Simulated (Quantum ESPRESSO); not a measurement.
# Bands by layer and vacuum level of monolayer GeS, strain -3 %

How far below the vacuum do the levels of monolayer GeS, strain -3 % lie, and where along the normal do they sit?

Main program and level: Quantum ESPRESSO 7.5; DFT, PBEsol, plane waves, ultrasoft GBRV pseudopotentials, scalar-relativistic.

Most raw output is cut from this account.

## Step 1: Set-up

Symmetry: Pnma, No. 62, orthorhombic system. The conventional cell has a = 10.481 Å, b = 3.646 Å, c = 4.299 Å, α = 90.00°, β = 90.00°, γ = 90.00°. Nearest to Ge lie 3 S at 2.44 to 2.45 Å. Nearest to S lie 3 Ge at 2.44 to 2.45 Å. Farther neighbours and most contacts between anions are not listed.

Structure file:

```
CELL_PARAMETERS angstrom
10.48100 0.00000 0.00000
0.00000 3.64600 0.00000
0.00000 0.00000 4.29900
ATOMIC_POSITIONS crystal
Ge 0.87790 0.75000 0.87230
Ge 0.62210 0.25000 0.37230
Ge 0.37790 0.75000 0.62770
Ge 0.12210 0.25000 0.12770
S 0.15050 0.75000 0.49770
S 0.34950 0.25000 0.99770
S 0.65050 0.75000 0.00230
S 0.84950 0.25000 0.50230
```

## Step 2: Projected DOS and spectra

projwfc.x splits the states by atom and shell, which the spectra need, since each shell has its own cross section.

Input file projwfc.in:

```
&projwfc
  prefix = 'pes'
  outdir = './tmp'
  filpdos = 'pes'
  ngauss = 0
  degauss = 0.00735
  DeltaE = 0.05
  Emin = -22.13
  Emax = 19.87
/
```

Command:

```
$ OMP_NUM_THREADS=1 mpirun -n 4 projwfc.x -nk 4 -in projwfc.in > projwfc.out
```

The job ended after 3 s (4 MPI ranks of AMD EPYC 9R14 (Zen 4), shared host).

Numbers from this step:

```yaml
zero_of_energy: valence-band maximum
gap_from_the_dos_mesh: 1.052 eV
share_of_occupied_states_in_no_projected_shell: 0.0035 of the occupied states in the window
```

The spectra weight each projected shell by its atomic cross section (Dirac–Hartree–Slater) and angular factor, for unpolarised light with the analyser at 54.7° from the beam. Broadening, on top of any smearing of the DOS itself: a Gaussian of 0.3 eV and a Lorentzian of 0.2 eV plus 0.05 times the binding energy (full widths). Curves are cut 10 eV under the photon energy, above any shell that the free atom's threshold puts out of reach, or at the lower edge of the window: 11.2 eV at 21.2 eV, 24.7 eV at 60 eV, 24.7 eV at 100 eV, 24.7 eV at 1486.7 eV and 24.7 eV at 9251.7 eV. Dipole terms alone, which is rough above 3 keV; no background, satellites or final-state effects.

How the area divides among the shells (%):

```tsv
shell	21.2 eV	60 eV	100 eV	1486.7 eV	9251.7 eV
Ge 3d	0.0	68.6	84.6	71.4	16.8
Ge 4s	0.1	3.2	1.5	7.8	44.5
Ge 4p	20.7	1.1	0.5	4.2	7.2
S 3s	0.0	8.0	3.5	9.9	28.0
S 3p	79.3	19.2	9.9	6.6	3.5
```

## Step 3: Relaxing the atoms

System of this step: GeS. The cell holds 4 atoms: 2 Ge and 2 S. Its edges and angles: a = 3.537 Å, b = 4.170 Å, c = 17.681 Å, α = 90.0°, β = 90.0°, γ = 90.0°. It derives from GeS. How the cell was made: sheets cut from a layered crystal; 1 sheet; biaxial strain (%): -3. Regions: L1, 2 atoms (1 S and 1 Ge); L2, 2 atoms (1 Ge and 1 S). Vacuum lies along c.

Levels and vacuum steps follow bond lengths, so the atoms are relaxed first. A dispersion term is on.

Input file relax.in:

```
&control
  calculation = 'relax'
  prefix = 'pes'
  outdir = './tmp'
  pseudo_dir = './pp'
  tprnfor = .true.
  nstep = 45
  forc_conv_thr = 0.00117
/
&system
  ibrav = 0
  nat = 4
  ntyp = 2
  ecutwfc = 40.0
  ecutrho = 200.0
  occupations = 'smearing'
  nbnd = 28
  smearing = 'fd'
  degauss = 0.00147
  vdw_corr = 'dft-d3'
  dftd3_version = 4
/
&electrons
  conv_thr = 2.4e-08
  mixing_beta = 0.3
  electron_maxstep = 120
  mixing_mode = 'local-TF'
/
&ions
/
ATOMIC_SPECIES
Ge 72.6300 ge_pbesol_v1.4.uspp.F.UPF
S 32.0600 s_pbesol_v1.4.uspp.F.UPF
CELL_PARAMETERS angstrom
 3.536620000 0.000000000 0.000000000
 0.000000000 4.170030000 0.000000000
 0.000000000 0.000000000 17.681039800
ATOMIC_POSITIONS crystal
Ge 0.750000000 0.627700000 0.575816802
S 0.250000000 0.997700000 0.558981797
S 0.750000000 0.497700000 0.441018203
Ge 0.250000000 0.127700000 0.424183198
K_POINTS automatic
6 6 1 0 0 0
```

Command:

```
$ OMP_NUM_THREADS=1 mpirun -n 4 pw.x -nk 4 -in relax.in > relax.out
```

The job ended after 2.7 min (4 MPI ranks).

Relaxation path:

```tsv
step	energy less that of the first step (eV)	largest force (eV/Å)
1	0.0000	0.5046
2	-0.0178	0.3790
3	-0.0316	0.2457
4	-0.0423	0.0994
5	-0.0436	0.0641
6	-0.0438	0.0568
7	-0.0441	0.0461
8	-0.0445	0.0545
9	-0.0450	0.0672
10	-0.0456	0.0802
11	-0.0464	0.0876
12	-0.0470	0.0782
13	-0.0477	0.0604
14	-0.0482	0.0272
```

The atoms that moved most (Å):

```tsv
atom	dx	dy	dz	length
Ge4	0.000	-0.053	0.068	0.086
Ge1	0.000	-0.053	-0.068	0.086
S3	0.000	0.053	-0.043	0.068
S2	0.000	0.053	0.043	0.068
```

A gap read on the k-mesh alone can miss the band edges.

Numbers from this step:

- free energy: -6456.0684 eV
- Fermi energy: -0.1911 eV
- gap on the k-mesh: 1.244 eV

The relaxation ends 12 meV an atom lower, with a largest force of 0.027 eV/Å.

## Step 4: Self-consistent run

The self-consistent run comes first.

Input file scf.in:

```
&control
  calculation = 'scf'
  prefix = 'pes'
  outdir = './tmp'
  pseudo_dir = './pp'
  tprnfor = .true.
/
&system
  ibrav = 0
  nat = 4
  ntyp = 2
  ecutwfc = 40.0
  ecutrho = 200.0
  occupations = 'smearing'
  nbnd = 28
  smearing = 'fd'
  degauss = 0.00147
/
&electrons
  conv_thr = 2.4e-08
  mixing_beta = 0.3
  electron_maxstep = 120
  mixing_mode = 'local-TF'
/
ATOMIC_SPECIES
Ge 72.6300 ge_pbesol_v1.4.uspp.F.UPF
S 32.0600 s_pbesol_v1.4.uspp.F.UPF
CELL_PARAMETERS angstrom
 3.536619870 0.000000000 0.000000000
 0.000000000 4.170028490 0.000000000
 0.000000000 0.000000000 17.681037520
ATOMIC_POSITIONS crystal
Ge 0.750000000 0.614908860 0.571993480
S 0.250000000 1.010491140 0.561389050
S 0.750000000 0.510491140 0.438610950
Ge 0.250000000 0.114908860 0.428006520
K_POINTS automatic
8 6 1 0 0 0
```

Command:

```
$ OMP_NUM_THREADS=1 mpirun -n 4 pw.x -nk 4 -in scf.in > scf.out
```

Elapsed: 22 s, on 4 MPI ranks.

This step gave:

| Item | Value |
| --- | --- |
| free energy | -6455.4068 eV |
| Fermi energy | -0.1914 eV |
| gap on the k-mesh | 1.163 eV |

## Step 5: Planar potential and vacuum level

pp.x writes the bare plus Hartree potential and average.x takes its planar mean, whose flat part in the vacuum is the vacuum level.

Input file pp.in:

```
&inputpp
  prefix = 'pes'
  outdir = './tmp'
  filplot = 'v.dat'
  plot_num = 11
/
```

Input file average.in:

```
1
v.dat
1.0
400
3
3.779
```

Command:

```
$ OMP_NUM_THREADS=1 pp.x -in pp.in > pp.out
$ OMP_NUM_THREADS=1 average.x < average.in > average.out
```

It took 3.5 s on 1 MPI rank.

This step gave:

```yaml
ionisation_potential_upper_face: 4.507 eV
upper_vacuum_level_less_the_lowest_empty_level_kohn_sham_affinity: 3.503 eV
ionisation_potential_lower_face: 4.507 eV
gap_on_the_path: 1.004 eV
```

From the valence-band maximum. Planar mean, electrostatic potential against z:

```tsv
z (Å)	planar mean, electrostatic potential (eV)
0.0	4.51
0.5	4.51
1.0	4.51
1.5	4.51
2.0	4.51
2.5	4.51
3.0	4.51
3.5	4.51
4.0	4.51
4.5	4.50
5.0	4.48
5.5	4.41
6.0	4.08
6.5	2.61
7.0	-3.45
7.5	-13.0
8.0	-11.9
8.5	-0.933
9.0	0.766
9.5	-7.73
10.0	-14.5
10.5	-7.09
11.0	1.24
11.5	3.77
12.0	4.34
12.5	4.47
13.0	4.50
13.5	4.50
14.0	4.51
14.5	4.51
15.0	4.51
15.5	4.51
16.0	4.51
16.5	4.51
17.0	4.51
17.5	4.51
```

## Step 6: Projected DOS and spectra

Input file projwfc.in:

```
&projwfc
  prefix = 'pes'
  outdir = './tmp'
  filpdos = 'pes'
  ngauss = 0
  degauss = 0.00882
  DeltaE = 0.05
  Emin = -30.19
  Emax = 11.81
/
```

Command:

```
$ OMP_NUM_THREADS=1 mpirun -n 4 projwfc.x -in projwfc.in > projwfc.out
```

Run time: 1.7 s. Hardware: 4 MPI ranks; 6 s of CPU time.

Numbers from this step:

```
gap from the DOS mesh                          : 1.163 eV
share of occupied states in no projected shell : 0.0043 of the occupied states in the window
```

The DOS has structure finer than the step of the table below, so its rows give means over 2 eV, whole bins alone (the curve runs from -24.7 to 4.88 eV). Peaks (eV: height): total -24.3: 83.5; S 3p -4.3: 2.24, -3.9: 2.36, -3.0: 2.57, -2.4: 2.5; Ge 4p 1.7: 1.44, 2.3: 2.18, 3.4: 3.36, 4.4: 2.48; Ge 4s -8.3: 2.51, -7.5: 0.909, -1.7: 0.695, -1.2: 0.698; S 3s -14.1: 0.996, -13.6: 1.21, -12.8: 3.4.

Table of DOS by E, zero at the valence-band maximum; means over each step; values in states/eV/cell:

```tsv
E (eV)	total	S 3p	Ge 4p	Ge 4s	S 3s	Ge 3d
-18	0	0	0	0	0	0
-16	0.00148	2.6e-5	1.3e-4	4.3e-4	9.0e-4	0
-14	1.09	0.0338	0.193	0.163	0.698	0.00108
-12	0.908	0.00995	0.132	0.0453	0.718	0.00200
-10	4.0e-4	1.5e-4	4.7e-6	2.4e-4	0	0
-8	1.69	0.560	0.0670	0.907	0.144	5.3e-4
-6	0.642	0.293	0.133	0.136	0.0737	2.5e-4
-4	2.35	1.49	0.675	0.118	0.0434	0.00136
-2	2.42	1.55	0.548	0.263	0.0304	0.00108
0	0.904	0.481	0.208	0.185	0.0133	2.3e-4
2	1.91	0.304	1.27	0.0582	0.142	2.0e-4
```

Simulated valence spectra by photon energy, shown to 13 eV, since a deeper line would dwarf them at some energies; the 100 % can be that line's tail at the edge; this run's widths, added to any smearing of the DOS itself: Gaussian 0.3 eV, Lorentzian 0.05 eV. Intensity against binding energy, zero at the valence-band maximum; values in % of the maximum within 13 eV:

```tsv
binding energy (eV)	21.2 eV	60 eV	1486.7 eV	5414.7 eV	8047.8 eV
-1.0	0.355	0.216	0.154	0.133	0.139
-0.5	0.751	0.457	0.318	0.292	0.311
0.0	9.22	5.89	3.89	3.87	4.20
0.5	56.2	33.0	23.5	22.8	24.4
1.0	51.2	29.7	23.6	23.7	25.5
1.5	51.6	28.8	22.8	22.4	24.0
2.0	49.8	27.1	15.4	12.0	12.2
2.5	94.5	50.9	20.6	9.29	7.87
3.0	94.0	49.1	23.0	12.2	10.8
3.5	71.9	35.6	18.5	10.2	9.06
4.0	98.9	49.0	26.1	15.0	13.6
4.5	57.8	29.9	19.4	14.8	14.8
5.0	42.9	21.8	13.8	9.76	9.42
5.5	24.3	13.3	9.18	7.28	7.25
6.0	8.97	10.8	10.0	11.8	12.9
6.5	6.82	10.5	10.1	12.5	13.8
7.0	3.25	4.42	4.32	5.40	6.00
7.5	21.9	30.6	30.4	39.0	43.5
8.0	28.0	36.1	38.9	53.0	60.2
8.5	35.7	44.4	47.1	65.2	74.5
9.0	2.75	3.28	3.44	4.75	5.43
9.5	0.332	0.445	0.462	0.556	0.619
10.0	0.184	0.295	0.305	0.331	0.359
10.5	0.127	0.270	0.281	0.281	0.297
11.0	0.0958	0.315	0.328	0.315	0.324
11.5	-	0.483	0.498	0.476	0.482
12.0	-	1.30	1.32	1.28	1.28
12.5	-	49.2	48.9	48.3	48.0
```

Maxima picked by a test of local sharpness, so broad peaks and shoulders can be missing; peaks within 0.45 eV of a curve's cut are left out. Valence peaks, by row, the first 40 of 61 rows:

```tsv
photon energy (eV)	binding energy (eV)	height (% of the maximum within 13 eV)	main shell	its share (%)
21.2	8.297	44.63	S 3p	92.64
21.2	7.447	22.73	S 3p	91.86
21.2	6.147	10.83	S 3p	86.76
21.2	4.797	47.2	S 3p	72.57
21.2	3.947	100	S 3p	76.59
21.2	2.897	98.79	S 3p	82.42
21.2	2.497	94.86	S 3p	87.23
21.2	1.747	68.44	S 3p	75.53
21.2	1.247	60.57	S 3p	70.37
21.2	0.6971	69.43	S 3p	75.12
60	14.15	27.74	S 3s	85.13
60	13.6	36.52	S 3s	88.95
60	12.8	100	S 3s	95.48
60	8.297	56.6	Ge 4s	44.44
60	7.447	31.57	S 3p	38.72
60	6.147	14.18	S 3p	38.8
60	3.947	49.56	S 3p	90.47
60	2.897	51.79	S 3p	92.03
60	2.447	51.28	S 3p	94.75
60	1.747	37.34	S 3p	81.05
60	1.247	34.56	S 3p	72.19
60	0.6971	39.93	S 3p	76.47
1487	14.15	29.79	S 3s	74.14
1487	13.6	38.27	S 3s	79.37
1487	12.8	100	S 3s	89.3
1487	8.297	60.4	Ge 4s	75.96
1487	7.447	31.11	Ge 4s	59.53
1487	6.147	13.3	Ge 4s	48.86
1487	5.247	14.8	S 3p	29.55
1487	4.247	26.19	S 3p	41.67
1487	3.947	26.33	S 3p	46.26
1487	2.947	24.11	S 3p	53.33
1487	1.697	25.93	Ge 4s	41.65
1487	1.247	28.67	Ge 4s	47.12
1487	0.6971	29.56	Ge 4s	44.35
5415	14.6	24.25	S 3s	64.42
5415	14.2	31.77	S 3s	68.91
5415	13.6	39.38	S 3s	76.66
5415	12.8	100	S 3s	88.75
5415	8.297	83.27	Ge 4s	89.36
```

The intensity has structure finer than the step of the table below, so its rows give means over 2 eV, whole bins alone (the curve runs from -24.7 to 1.38 eV). Peaks (eV: height): Ge K-beta valence -13.1: 35.4, -3.7: 100.0; Ge K-beta valence, E along x -13.0: 40.2, -3.7: 104; Ge K-beta valence, E along y -13.2: 37.0, -3.8: 98.8; Ge K-beta valence, E along z -13.1: 29.6, -1.3: 110; Ge L3-N1 -8.2: 99.6, -1.1: 38.8.

Shapes are the site's partial DOS without matrix elements, which overweights lines from ligand s bands. Table of intensity by emission energy less the core level's binding energy, zero at the valence-band maximum; means over each step; 7 of 10 lines; values in % of the unpolarised maximum:

```tsv
emission energy less the core level's binding energy (eV)	Ge K-beta valence	Ge K-beta valence, E along x	Ge K-beta valence, E along y	Ge K-beta valence, E along z	Ge L3-N1	S K-beta	S K-beta, E along x
-22	1.18	1.18	1.23	1.12	0.275	0.159	0.158
-20	1.72	1.74	1.80	1.63	0.407	0.198	0.197
-18	3.02	3.05	3.16	2.86	0.719	0.272	0.271
-16	8.20	8.05	8.55	7.99	2.71	0.491	0.470
-14	27.6	29.0	29.5	24.3	14.1	2.10	2.04
-12	22.3	26.4	21.8	18.9	6.97	1.55	1.54
-10	10.9	11.7	11.7	9.23	12.3	3.85	4.23
-8	18.6	19.7	21.4	14.7	70.6	26.8	29.3
-6	42.7	47.8	47.7	32.6	21.2	22.5	24.3
-4	93.3	97.5	94.0	88.2	14.5	77.4	72.5
-2	85.9	67.6	87.8	102	24.9	77.8	81.3
0	44.5	23.2	44.3	66.0	18.6	27.7	19.1
```

Window up to 4.9 eV. Shell moments, by row:

```tsv
element	shell	occupied states an atom	centre of occupied part (eV)	rms width of occupied part (eV)	centre up to the window's top (eV)	rms width up to the window's top (eV)
Ge	3d	9.992	-24.34	0.439	-24.34	0.4829
Ge	4s	1.818	-6.639	3.856	-6.015	4.436
Ge	4p	1.955	-4.864	4.145	0.0658	4.79
S	3s	1.725	-11.97	3.028	-10.27	5.518
S	3p	4.415	-3.697	2.472	-2.316	3.628
```

The broadened DOS, unweighted empty DOS by E, zero at the valence-band maximum; read off at these points:

E (eV), broadened DOS, unweighted empty DOS (states/eV/cell) and a bar:
```
    -0.97       0.00 
    -0.87       0.00 
    -0.67       0.00 
    -0.57       0.00 
    -0.37       0.00 
    -0.27       0.00 
    -0.07       0.00 
     0.03       0.00 
     0.13       0.00 
     0.33       0.00 
     0.43       0.00 
     0.63       0.01 
     0.73       0.03 
     0.93       0.15 #
     1.03       0.27 ##
     1.13       0.42 ###
     1.33       0.82 ######
     1.43       1.06 ########
     1.63       1.47 ###########
     1.73       1.61 ############
     1.93       1.91 ###############
     2.03       2.15 #################
     2.23       2.64 ####################
     2.33       2.77 #####################
     2.43       2.82 ######################
     2.63       2.78 #####################
     2.73       2.72 #####################
     2.93       2.72 #####################
     3.03       2.89 ######################
     3.23       3.59 ############################
     3.33       3.86 ##############################
     3.43       3.87 ##############################
     3.63       3.15 ########################
     3.73       2.70 #####################
     3.93       2.34 ##################
     4.03       2.55 ####################
     4.23       3.35 ##########################
     4.33       3.65 ############################
```

The spectra weight each projected shell by its atomic cross section (Dirac–Hartree–Slater) and angular factor, for linear light with the analyser at 10° from the polarisation. Broadening, on top of any smearing of the DOS itself: a Gaussian of 0.3 eV and a Lorentzian of 0.05 eV plus 0 times the binding energy (full widths). Each atom is damped by exp[−depth/(λ cos θ)], θ = 0° from the normal, λ from the universal curve. Curves are cut 10 eV under the photon energy, above any shell that the free atom's threshold puts out of reach, or at the lower edge of the window: 11.2 eV at 21.2 eV, 24.7 eV at 60 eV, 24.7 eV at 1486.7 eV, 24.7 eV at 5414.7 eV and 24.7 eV at 8047.8 eV. Dipole terms alone, which is rough above 3 keV; no background, satellites or final-state effects.

Share of each shell in the spectrum's area (%), by photon energy:

```tsv
shell	21.2 eV	60 eV	1486.7 eV	5414.7 eV	8047.8 eV
Ge 3d	0.0	56.4	74.4	28.9	16.8
Ge 4s	0.0	5.8	7.8	35.2	45.9
Ge 4p	20.4	0.6	3.5	6.0	5.3
S 3s	0.0	14.2	9.7	27.0	30.0
S 3p	79.5	23.0	4.6	2.9	2.0
```

[end of part 1 of 2]

[Logs are printed without paths, hosts, clocks, repeated set-up lines and the standing remarks that a program may print on its own settings, such as how far it seeks lower states.]

[Hosts, paths, dates, database ids (printed as entryN), source tags and the programs' standing remarks are cut or masked in the printed files.]

[Maps of the electrostatic potential energy from the unnamed code leave out the sawtooth potential of an applied field or a dipole correction, so their vacuum need not be flat; work functions include it.]
